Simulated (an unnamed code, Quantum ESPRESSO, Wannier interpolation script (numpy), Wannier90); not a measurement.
# InTe: spin Hall conductivity from Wannier functions, part 3 of 3

Wanted: a Wannier model of InTe with spin–orbit coupling and its spin Hall conductivity.

Quantum ESPRESSO and Wannier90; PBE, plane waves, spinors with spin–orbit coupling; Wannier interpolation.

So far. Step 8 (Berry-phase sums): The model follows the run's bands within 1.5 eV of the Fermi energy to 50 meV r.m.s. and 237 meV at worst, inside the 50 and 400 meV that were set as limits. Step 8 (Berry-phase sums): On the meshes from coarse to fine the spin Hall component z:xy at 300 K reads 67, 56 and 48 (hbar/e) S/cm. The last step changes it by about 15 %, so the sum is not converged.

**9. Spin Hall conductivity by postw90**

Level of this step: PBE plane-wave DFT on spinors with spin-orbit coupling, PseudoDojo norm-conserving fully relativistic potentials; Wannier interpolation, rigid bands, intrinsic parts (Wannier90).

postw90 gives one component by its own formula, as a check of size and sign.

The input, w.win:

```
(the same file with)
berry = true
berry_task = shc
shc_method = qiao
berry_kmesh = 36 36 36
shc_alpha = 1
shc_beta = 2
shc_gamma = 3
kubo_adpt_smr = false
kubo_smr_fixed_en_width = 0.1
fermi_energy_min = 9.0520
fermi_energy_max = 11.0520
fermi_energy_step = 0.1
```

Command:

```console
$ OMP_NUM_THREADS=1 mpirun -n 4 postw90.x w > shc.out
```

What it wrote:

```text
[excerpt: banners, tables of k-points and intermediate centres left out]
                                    SYSTEM
                                    ------
                              Lattice Vectors (Ang)
                    a_1     0.000000   3.080000   3.080000
                    a_2     3.080000   0.000000   3.080000
                    a_3     3.080000   3.080000   0.000000
                   Unit Cell Volume:      58.43622  (Ang^3)
                        Reciprocal-Space Vectors (Ang^-1)
                    b_1    -1.019998   1.019998   1.019998
                    b_2     1.019998  -1.019998   1.019998
                    b_3     1.019998   1.019998  -1.019998
 *----------------------------------------------------------------------------*
 |   Site       Fractional Coordinate          Cartesian Coordinate (Ang)     |
 +----------------------------------------------------------------------------+
 | in   1   0.00000   0.00000   0.00000   |    0.00000   0.00000   0.00000    |
 | te   1   0.50000   0.50000   0.50000   |    3.08000   3.08000   3.08000    |
 *----------------------------------------------------------------------------*
 *-------------------------------- POSTW90 -----------------------------------*
 |  Number of Wannier Functions               :                16             |
 |  Number of electrons per state             :                 1             |
 |  Scissor shift applied to conduction bands :             0.000             |
 |  Number of valence bands                   :       not defined             |
 |  Fermi energy     :      21 steps from    9.052 to   11.052 eV             |
 |  Output verbosity (1=low, 5=high)          :                 1             |
 |  Timing Level (1=low, 5=high)              :                 1             |
[... cut ...]
 +----------------------------------------------------------------------------+
 | Completeness relation is fully satisfied [Eq. (B1), PRB 56, 12847 (1997)]  |
 +----------------------------------------------------------------------------+
 |                  b_k Vectors (Ang^-1) and Weights (Ang^2)                  |
 |                  ----------------------------------------                  |
 |            No.         b_k(x)      b_k(y)      b_k(z)        w_b           |
 |            ---        --------------------------------     --------        |
 +----------------------------------------------------------------------------+
 |                           b_k Directions (Ang^-1)                          |
 |                           -----------------------                          |
 |            No.           x           y           z                         |
 |            ---        --------------------------------                     |
 +----------------------------------------------------------------------------+
 Reading restart information from file w.chk :
 written on   at 23:53:34 ... done
 Reading overlaps from w.mmn in get_AA_R
 Reading spin matrices from w.spn in get_SS_R : Created
 Reading spin matrices from w.spn in get_SHC_R : Created
 Reading overlaps from w.mmn in get_SHC_R
 Properties calculated in module  b e r r y
   * Spin Hall Conductivity
     Qiao's SHC (Phys.Rev.B 98.214402)
     Fermi energy scan
 Calculation started
   k-points       wall      diff
 Interpolation grid: 36 36 36
 Using fixed smearing
       fixed smearing width    0.100 eV
 Output data files related to Spin Hall conductivity:
   * w-shc-fermiscan.dat
 All done: postw90 exiting
```

T = 0 K, mesh [36, 36, 36]. Spin Hall conductivity, z:xy against shift of the Fermi energy, zero at the Fermi energy typed for the model:

```
shift of the Fermi energy (eV)  spin Hall conductivity, z:xy ((hbar/e) S/cm)
                        -1.000                                          64.2
                        -0.900                                          70.4
                        -0.800                                          71.4
                        -0.700                                          72.1
                        -0.600                                            72
                        -0.500                                          70.9
                        -0.400                                            69
                        -0.300                                          68.8
                        -0.200                                          69.4
                        -0.100                                          64.9
                         0.000                                          67.2
                         0.100                                          64.9
                         0.200                                          66.4
                         0.300                                            70
                         0.400                                          80.3
                         0.500                                          78.9
                         0.600                                          90.1
                         0.700                                          93.7
                         0.800                                           100
                         0.900                                           118
                         1.000                                           138
```

The scan is centred on the Fermi energy typed for the model. At zero temperature and on this coarse mesh it is a rough check: at zero shift it gives 67.2, and the dense sum at 300 K gave 48.3 for this component, at a Fermi energy moved by +71 meV. The two also damp close pairs of states differently (0.1 and 0.02 eV), which matters where spin–orbit splittings are that small.

**10. What came out**

```yaml
spin_hall_conductivity_z_xy_spin_current_field_at_300_k: 48 (hbar/e) S/cm
wannier_functions: 16, miss along the path 50 meV r.m.s. near the Fermi energy
```

What this shows: The spin Hall conductivity z:xy is 48 (hbar/e) S/cm (in doubt, see below). In doubt: the spin Hall value (not converged in the mesh; on the coarsest mesh the averaging over the point group removed a part that isn't small against it; a trial orbital is missing at some k-point). Only the intrinsic part is computed; wherever there are carriers, scattering adds side-jump and skew parts of either sign.

[Logs and program files are shortened in this print: banners, set-up blocks, solver, clock and traceback lines can be left out without a mark of their own.]

[Logs are printed without paths, hosts, clocks, repeated set-up lines and the standing remarks that a program may print on its own settings, such as how far it seeks lower states.]

[Hosts, paths, dates, database ids (printed as entryN), source tags and the programs' standing remarks are cut or masked in the printed files.]

[Where a cell is said to come from a database of computed structures, the database is the Materials Project.]

[Lattice constants of own cells that a recipe calls measured were typed without a cited source.]

[This study's Quantum ESPRESSO runs used version 7.5.]
